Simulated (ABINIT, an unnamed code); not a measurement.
# AlAs (F-43m): zone-centre phonons, part 3 of 4

Wanted: the vibrations of AlAs (F-43m) at Γ, by two programs.

ABINIT 10.8.3; DFT PBEsol, scalar-relativistic, plane waves, PseudoDojo norm-conserving pseudopotentials.

So far, highest frequency (cm⁻¹): step 8 (interpolated phonon bands) 388. The relaxed cell has a = 5.674 Å (conventional setting).

### 9. Density of states

Sums over the zone need many more wavevectors than were solved, so the interpolation is sampled on a dense mesh.

Contents of anaddb.abi:

```
ddb_filepath "all_DDB"
output_file "anaddb.abo"
outdata_prefix "anaddb"
ifcflag 1
ngqpt 2 2 2
nqshft 1
q1shft 0.0 0.0 0.0
asr 1
chneut 1
dipdip 1
dipquad 0
quadquad 0
prtdos 2
ng2qpt 14 14 14
dosdeltae 4.5563e-06
ntemper 11
temperinc 100.0
tempermin 0.0
```

On the command line:

```console
> OMP_NUM_THREADS=1 anaddb anaddb.abi > anaddb.log
```

Numbers of over 12 decimals in the logs are rounded to 6 here.

anaddb.abo, the main output file:

```text
-outvars_anaddb: echo values of input variables ----------------------

 Flags :
     ifcflag         1
 Miscellaneous information :
         asr         1
 Interatomic Force Constants Inputs :
      dipdip         1
     dipquad         0
    quadquad         0
      ifcana         0
      ifcout         0
 Description of grid 1 :
        brav         1
       ngqpt         2         2         2
      nqshft         1
      q1shft
                     0.00000000E+00  0.00000000E+00  0.00000000E+00
 Phonon DOS information :
   dosdeltae  4.55630000E-06
    dossmear  4.55633525E-06
 Description of grid 2 (Fourier interp. or BZ sampling):
      ng2qpt        14        14        14
      ngrids         4
      q2shft         0.00000000E+00  0.00000000E+00  0.00000000E+00

================================================================================

 read the DDB information and perform some checks

  ==== Info on the Cryst% object ====
 Real(R)+Recip(G) space primitive vectors, cartesian coordinates (Bohr,Bohr^-1):
 R(1)=  0.0000000  5.3612595  5.3612595  G(1)= -0.0932617  0.0932617  0.0932617
 R(2)=  5.3612595  0.0000000  5.3612595  G(2)=  0.0932617 -0.0932617  0.0932617
 R(3)=  5.3612595  5.3612595  0.0000000  G(3)=  0.0932617  0.0932617 -0.0932617
 Unit cell volume ucvol=  3.0819848E+02 bohr^3
 Angles (23,13,12)=  6.00000000E+01  6.00000000E+01  6.00000000E+01 degrees
 Time-reversal symmetry is present
 Reduced atomic positions [iatom, xred, symbol]:
    1)    0.0000000  0.0000000  0.0000000  Al
    2)    0.2500000  0.2500000  0.2500000  As

 DDB file with 3 blocks has been read.

================================================================================

 Dielectric Tensor and Effective Charges

 anaddb : Zero the imaginary part of the Dynamical Matrix at Gamma,
   and impose the ASR on the effective charges

 The violation of the charge neutrality conditions
 by the effective charges is as follows :
    atom        electric field
 displacement     direction
       1               1       -0.082535        0.000000
       1               2        0.000000        0.000000
       1               3        0.000000        0.000000
       2               1        0.000000        0.000000
       2               2       -0.082535        0.000000
       2               3       -0.000000        0.000000
       3               1       -0.000000        0.000000
       3               2       -0.000000        0.000000
       3               3       -0.082535        0.000000

 Effective charge tensors after
 imposition of the charge neutrality (if requested by user),
 and eventual restriction to some part :
   atom    displacement
         1         1    2.152750E+00   -1.704521E-16   -1.698686E-16
         1         2   -1.704521E-16    2.152750E+00    1.710355E-16
         1         3    1.704521E-16    1.704521E-16    2.152750E+00
         2         1   -2.152750E+00    1.704521E-16    1.698686E-16
         2         2    1.704521E-16   -2.152750E+00   -1.710355E-16
         2         3   -1.704521E-16   -1.704521E-16   -2.152750E+00
 Now, the imaginary part of the dynamical matrix is zeroed

================================================================================

 Calculation of the interatomic forces

       Homogeneous q point set in the B.Z.
 Grid q points  :        8
  1)   0.00000000E+00  0.00000000E+00  0.00000000E+00
  2)   5.00000000E-01  0.00000000E+00  0.00000000E+00
  3)   0.00000000E+00  5.00000000E-01  0.00000000E+00
  4)   5.00000000E-01  5.00000000E-01  0.00000000E+00
  5)   0.00000000E+00  0.00000000E+00  5.00000000E-01
  6)   5.00000000E-01  0.00000000E+00  5.00000000E-01
  7)   0.00000000E+00  5.00000000E-01  5.00000000E-01
  8)   5.00000000E-01  5.00000000E-01  5.00000000E-01

 The interatomic forces have been obtained

================================================================================

 Calculation of phonon density of states

 Average speed of sound partial sums:     0.1517537377E-02 (at units)
-                                   =           3.3199 [km/s]

 Debye frequency from partial sums:     0.8756815992E-03 (Ha)
-                                 =     0.5761708138E+01 (THz)
-Debye temperature from partial sums:     0.2765183787E+03 (K)

 Average speed of sound:     0.1354836666E-02 (at units)
-                      =           2.9640 [km/s]

 Debye frequency from DOS:     0.7817965849E-03 (Ha)
-                        =     0.5143974419E+01 (THz)
-Debye temperature from DOS:     0.2468718360E+03 (K)

-
```

This step gave:

| Quantity | Value |
| --- | --- |
| share of modes beyond 3i cm⁻¹ on the dense interpolated mesh | 0 |
| zero-point energy per atom | 43.54 meV |
| heat capacity at 300 K | 22.00 J/(mol atoms K) |
| vibrational entropy at 300 K | 28.29 J/(mol atoms K) |

The phonon density of states has structure finer than the step of the table below, so its rows give means over 20 cm⁻¹, whole bins alone (the curve runs from -30 to 412 cm⁻¹). Peaks (cm⁻¹: height): 80.0: 0.0354, 198.0: 0.0692, 344.0: 0.133, 362.0: 0.0742.

Tetrahedra. Phonon density of states against wavenumber; means over each step:

```csv
wavenumber (cm⁻¹),phonon density of states (1/cm⁻¹/cell)
-20,0
0,1.7e-5
20,9.6e-4
40,0.00493
60,0.0155
80,0.0340
100,0.0239
120,0.0171
140,0.0104
160,0.00511
180,0.0112
200,0.0269
220,8.0e-6
240,0
260,0
280,0
300,0
320,0.00436
340,0.0904
360,0.0307
380,0.0238
400,0
```

Harmonic thermodynamic functions per atom, summed over the density of states scaled to three modes an atom; melting is ignored. Thermodynamic functions:

```csv
T (K),F_vib (meV/atom),S (J/mol-atom/K),C_V (J/mol-atom/K)
0,43.54,0,0
50,43.04,3.137,5.767
100,39.88,9.059,11.79
200,24.68,19.89,19.19
300,-0.47,28.29,22
400,-33.3,34.8,23.2
500,-72.18,40.05,23.8
600,-116,44.42,24.14
700,-164,48.16,24.35
800,-215.7,51.42,24.48
900,-270.5,54.31,24.58
1000,-328.2,56.9,24.65
```

At 300 K the heat capacity has reached 88 % of the Dulong-Petit value.

### 10. A second program

A second program on the same cell, potentials, cutoff and meshes tests the implementation of the phonon response, not its convergence. Its field response is summed in its own way.

This step: DFT PBEsol, scalar-relativistic, plane waves, PseudoDojo norm-conserving pseudopotentials (unnamed code).

Contents of input.yaml:

```yaml
crystal:
  lattice:
    - [0.0, 2.8370563691, 2.8370563691]
    - [2.8370563691, 0.0, 2.8370563691]
    - [2.8370563691, 2.8370563691, 0.0]
  atoms:
    - { symbol: Al, position: [0.0, 0.0, 0.0] }
    - { symbol: As, position: [0.25, 0.25, 0.25] }
kpoints:
  mp_grid: { grid: [8, 8, 8] }
hamiltonian:
  xc: pbesol
  pseudopotentials: { kind: nc, accuracy: standard }
scf:
  occupations: { method: fixed }
output:
  eigenvalues: true
basis:
  ecutwfc: 1034.033
phonons:
  method: dfpt
  dielectric: true
  rigid_motions: translations
  qmesh: [2, 2, 2]
  temperatures: { t_max: 1000, t_step: 50 }
  qpath:
    path:
      - [[0.0, 0.0, 0.0], [-0.5, -0.5, 0.0], [-0.375, -0.375, 0.25]]
      - [[-0.375, 0.0, 0.375], [0.0, 0.0, 0.0], [0.0, 0.0, 0.5], [-0.5, -0.25, 0.25], [-0.5, -0.5, 0.0]]
    npoints: 10
```

On the command line:

```console
> dft run input.yaml --threads 8 --pin off --max-ram 16384MiB --backend cpu --events-out ev --progress --plain --runs-dir out
```

Log:

```text
Warning: basis.ecutwfc = 1034.033 eV is below the records' recommended 1142.878222 eV, and the density's cutoff is lower with it unless basis.ecutrho_ratio is high enough to keep the records' density cutoff: compare with a run at a higher cutoff
Warning: phonons: the dynamical matrix that this run interpolates holds no multipole term above the dipole-dipole one, and a site of this crystal is no centre of inversion, so its interpolated transverse optical and acoustic branches and sound speeds can stay off near Gamma, and the density of states and the thermodynamics with them. What a run solves at a wave vector of phonons.qpoints, Gamma apart, where the deck admits one, is free of this, and under fd what a larger phonons.supercell samples
Engine: dft, aarch64-unknown-linux-gnu
Pseudopotentials: kind: nc
Pseudopotential: Al, nc, valence charge 3, recommended cutoff 544.227725 eV (normal), Al.nc.paw (PseudoDojo's, or run here from an input of PseudoDojo's; its table is named by hamiltonian.pseudopotentials.accuracy)
Pseudopotential: As, nc, valence charge 15, recommended cutoff 1142.878222 eV (normal), As.nc.paw (PseudoDojo's, or run here from an input of PseudoDojo's; its table is named by hamiltonian.pseudopotentials.accuracy)
Functional definition: PBEsol
  exchange = pbesol_x
  correlation = pbesol_c
Crystal: 2 atoms, lattice volume = 45.670 Å³
Basis set: ecut = 1034.033 eV, 3479 PW (Γ), exchange–correlation on 90×90×90 points (8 copies of the dense FFT grid, shifted against one another)
Bands: 13, of which v1, the nominal top of the filled ones, is band 9 counted from 1 (8 counted from 0)
Symmetry: 24 space group operations
k-points: 95 of 512 (irreducible under 4 space group operations, time reversal used)
Non-local potential: Al, projectors of the file, l = 0: 2, l = 1: 2, l = 2: 2
Non-local potential: As, projectors of the file, l = 0: 2, l = 1: 2, l = 2: 2
Initial density: superposition of atomic densities (chi_scale 0.1, normalization cell, long waves kept (reshape's long-wave potential 0.00 eV rms))
Initial wavefunctions: pseudopotential atomic-orbital guess
Functional: x = pbesol(κ = 0.804, μ = 0.123457), c = pbesol(β = 0.046)
SCF iter   1: F=—  HF=-2946.740183 eV  |F-HF|=—  |Δ(HF+E_count)|=         —  Δρ=3.62e-2  dr2=6.16e-1  ethr=3.10e-3  ⟨swp⟩=4.4  Hψ=6378  notcnv=0  defer=166
preconditioner: auto → none  [insulator: Δε(μ)=1.750 eV  Ē_g=10.035 eV  n_scr=14 (ndim 8)  ℏωp=15.5 eV  f_vac=0.000  ε∞_Penn≈3.4]
SCF iter   2: F=—  HF=-2946.591968 eV  |F-HF|=—  |Δ(HF+E_count)|=   1.48e-1  Δρ=1.59e-2  dr2=8.58e-2  ethr=3.10e-3  ⟨swp⟩=2.0  Hψ=2167  notcnv=0  defer=176
SCF iter   3: F=—  HF=-2946.576782 eV  |F-HF|=—  |Δ(HF+E_count)|=   1.52e-2  Δρ=3.82e-3  dr2=5.98e-3  ethr=4.76e-4  ⟨swp⟩=3.0  Hψ=2290  notcnv=0  defer=180
SCF iter   4: F=—  HF=-2946.575403 eV  |F-HF|=—  |Δ(HF+E_count)|=   1.38e-3  Δρ=8.82e-4  dr2=1.05e-4  ethr=3.32e-5  ⟨swp⟩=2.0  Hψ=1769  notcnv=0  defer=180
SCF iter   5: F=—  HF=-2946.575398 eV  |F-HF|=—  |Δ(HF+E_count)|=   5.13e-6  Δρ=4.50e-5  dr2=5.78e-7  ethr=5.85e-7  ⟨swp⟩=2.6  Hψ=2148  notcnv=0  defer=180
SCF iter   6: F=—  HF=-2946.575448 eV  |F-HF|=—  |Δ(HF+E_count)|=   4.98e-5  Δρ=8.20e-6  dr2=1.06e-8  ethr=3.21e-9  ⟨swp⟩=2.4  Hψ=1664  notcnv=0  defer=180
SCF iter   7: F=—  HF=-2946.575448 eV  |F-HF|=—  |Δ(HF+E_count)|=   1.03e-8  Δρ=1.06e-6  dr2=1.98e-10  ethr=5.87e-11  ⟨swp⟩=2.1  Hψ=1655  notcnv=0  defer=180
SCF iter   8: F=-2946.575448 eV  HF=-2946.575448 eV  |F-HF|=4.55e-13  |Δ(HF+E_count)|=  7.23e-11  Δρ=1.54e-7  dr2=2.54e-12  ethr=1.00e-12  ⟨swp⟩=10.6  Hψ=8901  notcnv=0
SCF 1 converged in 8 iterations: F = -2946.575448 eV  dr2 = 2.54e-12
DFPT response loops at Γ: preconditioner auto → none (the input reference at scf.mixing.eps_inf says where Resta's filter doesn't serve); β = 0.50; Broyden in place of MSR1
── the response to a field inside a basis, on 10×10×10 k-points: an SCF that follows is theirs, and a resumed run solves both again ──
Bands: 10, of which v1, the nominal top of the filled ones, is band 9 counted from 1 (8 counted from 0)
k-points: 110
Initial density: handed on by an earlier stage of this run
Initial wavefunctions: pseudopotential atomic-orbital guess (no wavefunctions were taken with the density)
Eigensolver: Dense (110 Hₖ)
SCF iter   1: F=—  HF=-2946.577785 eV  |F-HF|=—  |Δ(HF+E_count)|=         —  Δρ=4.56e-4  dr2=1.63e-5  ethr=1.00e-1
preconditioner: auto → none  [insulator: Δε(μ)=1.465 eV  Ē_g=7.628 eV  n_scr=14 (ndim 8)  ℏωp=15.5 eV  f_vac=0.002  ε∞_Penn≈5.2]
SCF iter   2: F=—  HF=-2946.577779 eV  |F-HF|=—  |Δ(HF+E_count)|=   5.96e-6  Δρ=1.85e-4  dr2=1.87e-6  ethr=9.05e-8
SCF iter   3: F=-2946.577779 eV  HF=-2946.577779 eV  |F-HF|=2.64e-8  |Δ(HF+E_count)|=   2.58e-7  Δρ=3.25e-5  dr2=3.57e-8  ethr=1.04e-8
SCF 1 converged in 3 iterations: F = -2946.577779 eV  dr2 = 3.57e-8
DFPT response loops at Γ: mixed as the last ones told, above
WARN: field response: ε∞ stands inside a basis, on 10×10×10 points; the force constants stand on the 8×8×8 k-mesh, whose period is 11.16 times the interband length at k = (0.0000, 0.0000, 0.0000), direct gap 1.896 eV, under 14: take them and everything formed from them as unconverged, and compare with a denser kpoints.mp_grid
NSCF: frozen V_eff on 29 k-points
NSCF: frozen V_eff on 300 k-points
DFPT response loops at q = (0, 0, -0.5) (fractional): preconditioner auto → Resta (q_TF=auto, 2.336 Å⁻¹)  ε∞=6.7 (no band partly filled); β = 1.00, the filter's whole step (`scf.mixing.beta` (0.50) is not read by the response loops at its default; to damp them type it under 1.00, their step now; it binds the ground state too); Broyden in place of MSR1
NSCF: frozen V_eff on 190 k-points
DFPT response loops at q = (0, -0.5, -0.5) (fractional): mixed as the last ones told, above
SCF converged after 8 iterations
Free energy (F): -2946.575448 eV
Harris-Foulkes:  -2946.575448 eV  (|F-HF|=4.55e-13)
Internal energy: -2946.575448 eV  (E = F + TS)
E sigma→0 (E₀):  -2946.575448 eV
Fermi energy:    6.327072 eV
--- Per-component energies (eV) ---
  E_band       = -268.133414
  E_kinetic    = 2093.615040
  E_local      = -2530.687125  (includes V_loc(G=0)·N_el)
  E_nonlocal   = -1407.920130
  E_hartree    = 1020.554217
  E_xc         = -669.218282
  E_vxc        = -464.249564  (∫ρ·V_xc dr)
  E_ewald      = -1452.919169
  E_smearing   = -0.000000  (= −TS)
  E_closure    = 0.000000  (closes the sum)
  Σ components = -2946.575448   (vs F -2946.575448, Δ=0.00e0)
--- Band table (eV; the first three rows and the last of 95) ---
  k-point 0: bands = [... 5 lower, -5.5287, 6.3271, 6.3271, 6.3271, 8.2235, 10.5842, 10.5842, 10.5842]
  k-point 1: bands = [... 5 lower, -5.3772, 4.8811, 6.1667, 6.1667, 9.0041, 10.8646, 10.8646, 10.9578]
  k-point 2: bands = [... 5 lower, -4.9569, 2.9299, 5.8507, 5.8507, 8.8471, 11.2006, 11.2006, 12.6562]
  k-point 94: bands = [... 5 lower, -3.5528, 1.2616, 3.1434, 3.4953, 10.5630, 11.9104, 11.9465, 12.3114]
--- Phonons (Γ-DFPT): 2 representative perturbations + reference, on 95 of 512 k-points (Σ response iterations 6) ---
  k mesh reduced under 4 symmetry operations, with k and −k counted as one. Each operation leaves every solved perturbation unchanged. A smaller set is not considered because the run solves the response to a homogeneous field
  ASR residual: 1.889e-4 → 0.000e0 eV/Å²; symmetrization residual: 2.499e-5 eV/Å²
  ASR residual per site (eV/Å²): 9.54e-6 1.89e-4
  Γ frequencies (cm⁻¹): 0.00 0.00 0.00 353.93 353.93 353.93
  ε∞ (high-frequency dielectric tensor):
        9.476556     0.000000    -0.000000
        0.000000     9.476556     0.000000
       -0.000000     0.000000     9.476556
  ε⁰ (static dielectric tensor: ions relaxed, cell fixed):
       11.437907     0.000000    -0.000000
        0.000000    11.437907     0.000000
       -0.000000     0.000000    11.437907
  ε⁰ − ε∞ (ionic part):
        1.961351     0.000000    -0.000000
        0.000000     1.961351    -0.000000
       -0.000000    -0.000000     1.961351
  softest optical mode at Γ: 353.93 cm⁻¹; the repairs (sum rule, projections) moved no ω² at Γ by more than (1.48 cm⁻¹)²
  Born effective charges Z* (e; rows j = field, columns β = displacement):
    site 0:
         2.12689   -0.00000    0.00000
         0.00000    2.12689    0.00000
        -0.00000    0.00000    2.12689
    site 1:
        -2.12689    0.00000   -0.00000
        -0.00000   -2.12689   -0.00000
         0.00000   -0.00000   -2.12689
  Z* charge neutrality: 2.699e-3 e pre-enforcement
  solved inside a basis spanned on kpoints, on 10×10×10 k-points transformed towards the longest dipole: ε∞ is read to err by 3.1e-2, Z* by 1.8e-2 e (field_mesh: kpoints solves on kpoints); Z* is corrected for what the basis lacks
  optical modes at Γ without the LO–TO term, one row a degenerate level:
      ω (cm⁻¹)  modes    IR ((D/Å)²/amu)
        353.93      3            15.7830
  optical modes at Γ + LO–TO along q̂ = [1.0000, 0.0000, 0.0000]:
      ω (cm⁻¹)  modes    IR ((D/Å)²/amu)
        353.93      2            10.5220
        388.84      1             5.2610
  optical modes at Γ + LO–TO along q̂ = [0.0000, 1.0000, 0.0000]:
      ω (cm⁻¹)  modes    IR ((D/Å)²/amu)
        353.93      2            10.5220
        388.84      1             5.2610
  optical modes at Γ + LO–TO along q̂ = [0.0000, 0.0000, 1.0000]:
      ω (cm⁻¹)  modes    IR ((D/Å)²/amu)
        353.93      2            10.5220
        388.84      1             5.2610
--- Phonons (arbitrary-q DFPT): 3 irreducible q on the 2×2×2 mesh ---
  q = [0.0000, 0.0000, 0.0000] (star 1, of the zone-centre solve; hermiticity 5.47e-6, symmetrization 1.17e-15): -0.00 0.00 0.00 353.93 353.93 353.93
  q = [0.0000, 0.0000, -0.5000] (star 4, 2 solved perturbations on 150 of 512 k-point pairs; hermiticity 4.30e-6, symmetrization 1.89e-12): 69.69 69.69 206.50 343.57 343.57 361.67
  q = [0.0000, -0.5000, -0.5000] (star 3, 4 solved perturbations in 308 linear systems a pass and spin channel, the states on 95 of 512 k-point pairs; hermiticity 2.95e-6, symmetrization 1.50e-12): 93.03 93.03 209.84 327.37 327.37 382.95
  sum rule: each row above includes the acoustic sum rule's correction from the zone centre's row sums; it moved no ω² by more than (0.83 cm⁻¹)²
  mesh force constants: q→R imaginary residual 1.59e-17; ASR residual 1.889e-4 → 0.000e0 eV/Å²; symmetrization residual 5.329e-15 eV/Å²
  interpolated dispersion: 63 rows × 6 modes
  density of states and harmonic sums: on the 20×20×20 q-mesh, interpolated from the force constants of a 2×2×2 supercell (with the dipole–dipole term)
  largest difference from the sums on the solved wave vectors: F 6.13e-2 eV, S 9.36e-5 and C_V 3.22e-5 eV/K
  zero-point energy: 0.087208 eV/cell   skipped modes (ω ≤ 0): 3   left out of the sums: 6.25e-5 of the cell's modes: C_V's classical limit lies that fraction below 3 k_B per atom; for a crystal, a wire or a layer, F and S can be off by more, and a phonons.interpolated_qmesh denser along its periods is the remedy for the sampling
```

Run time: 35 s. Hardware: 8 threads; peak memory 1.2 GiB.

Numbers from this step:

| Item | Value |
| --- | --- |
| sum-rule residual before enforcement | 1.89e-4 eV/Å² |
| miss of the charge sum rule | 0.002699 e |
| estimated error of the dielectric tensor | 0.03120 |
| estimated error of the Born charges | 0.01763 e |
| mean frequency | 234.5 cm⁻¹ |
| Debye temperature (second moment) | 490 K |
| logarithmic mean frequency | 194.3 cm⁻¹ |
| mean high-frequency dielectric constant | 9.477 |
| largest Born charge in size (third of the trace) | 2.127 e |
| mean static dielectric constant | 11.44 |
| highest mode moved by the LO-TO term | 388.8 cm⁻¹ |
| lowest mode on the q mesh (acoustic ones at the zone centre apart) | 69.69 cm⁻¹ |
| zero-point energy per atom | 43.6 meV |
| vibrational entropy at 300 K | 28.27 J/(mol atoms K) |

[end of part 3 of 4]

[Host names and launcher messages were left out of these logs when they were recorded.]

[Logs are printed without paths, hosts, clocks, repeated set-up lines and the standing remarks that a program may print on its own settings, such as how far it seeks lower states.]

[Hosts, paths, dates, database ids (printed as entryN), source tags and the programs' standing remarks are cut or masked in the printed files.]
